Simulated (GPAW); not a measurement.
# The S K excitation threshold of NaYS2 (R-3m) under uniform strain

For each volume the threshold was computed as E(hole) − E(ground) plus the lowest empty eigenvalue of the hole cell (GPAW, LDA, 12-atom cell, total energies on 2×2×2 k points, the eigenvalue on 3×3×3, hole spin-paired). The values are raw, 17 eV above the value with the free atom's term for the hole's spin taken off; only their change is used. The threshold is the spectrum's zero, where absorption may be weak, not the visible edge.

| volume | ln(V/V₀) | threshold (eV) |
| --- | --- | --- |
| V × 0.91 | -0.09431 | 2473.761 |
| V × 0.94 | -0.06188 | 2473.800 |
| V × 1 | +0.00000 | ? |
| V × 1.06 | +0.05827 | 2473.881 |

**Question.** Fit a straight line in ln(V/V₀), give its slope, and predict the threshold at V × 1.

The means of the given rows are x̄ = -0.03264 and Ē = 2473.814 eV. Σ(x − x̄)(E − Ē) = 0.009769 and Σ(x − x̄)² = 0.01292, so the slope is +0.76 eV, and the line passes the given rows within 0.008 eV. At x = +0.00000 it gives 2473.814 + (+0.76) × (+0.03264) = 2473.839 eV. The run gives 2473.854 eV, a miss of -0.015 eV over a total move of +0.120 eV. The rows bend away from the line, so the slope is only a mean over the range. It stands for the clamped-ion volume deformation potential of the lowest empty level of the hole cell on this mesh (the hole may pull it below the band edge) against the S 1s level, with the hole's relaxation included: the threshold rises by 0.008 eV for 1 % of expansion. The charged cell's image error also scales with the cell's size and isn't taken out.

Measured cost of this study's runs, whether or not they are used above (GPAW, LDA, NaYS2, cutoff 500 eV), all on 2 MPI ranks of Arm Neoverse V1, shared host:

| run | atoms | k-mesh | spectrum's k-mesh | empty bands | core hole | wall time |
| --- | --- | --- | --- | --- | --- | --- |
| SCF | 4 | 7×7×7 | – | – | – | 2.4 min |
| core-level spectrum | 12 | 2×2×2 | 3×3×3 | 178 | FCH | 7.7 min |
| core-level spectrum | 12 | 2×2×2 | 3×3×3 | 164 | FCH | 6.7 min |
| core-level spectrum | 12 | 2×2×2 | 3×3×3 | 168 | FCH | 6.8 min |
| core-level spectrum | 12 | 2×2×2 | 3×3×3 | 188 | FCH | 9 min |

[Hosts, paths, dates, database ids (printed as entryN), source tags and the programs' standing remarks are cut or masked in the printed files.]

[Lists of maxima count a maximum above −3 eV only where it reaches 4 % of the highest in the window and stands out from its surroundings by 2 % of it (1.5 % where it reaches 55 %); shoulders and weaker maxima are passed over, and of the rest the first, up to two pre-edge ones and the few strongest are named.]
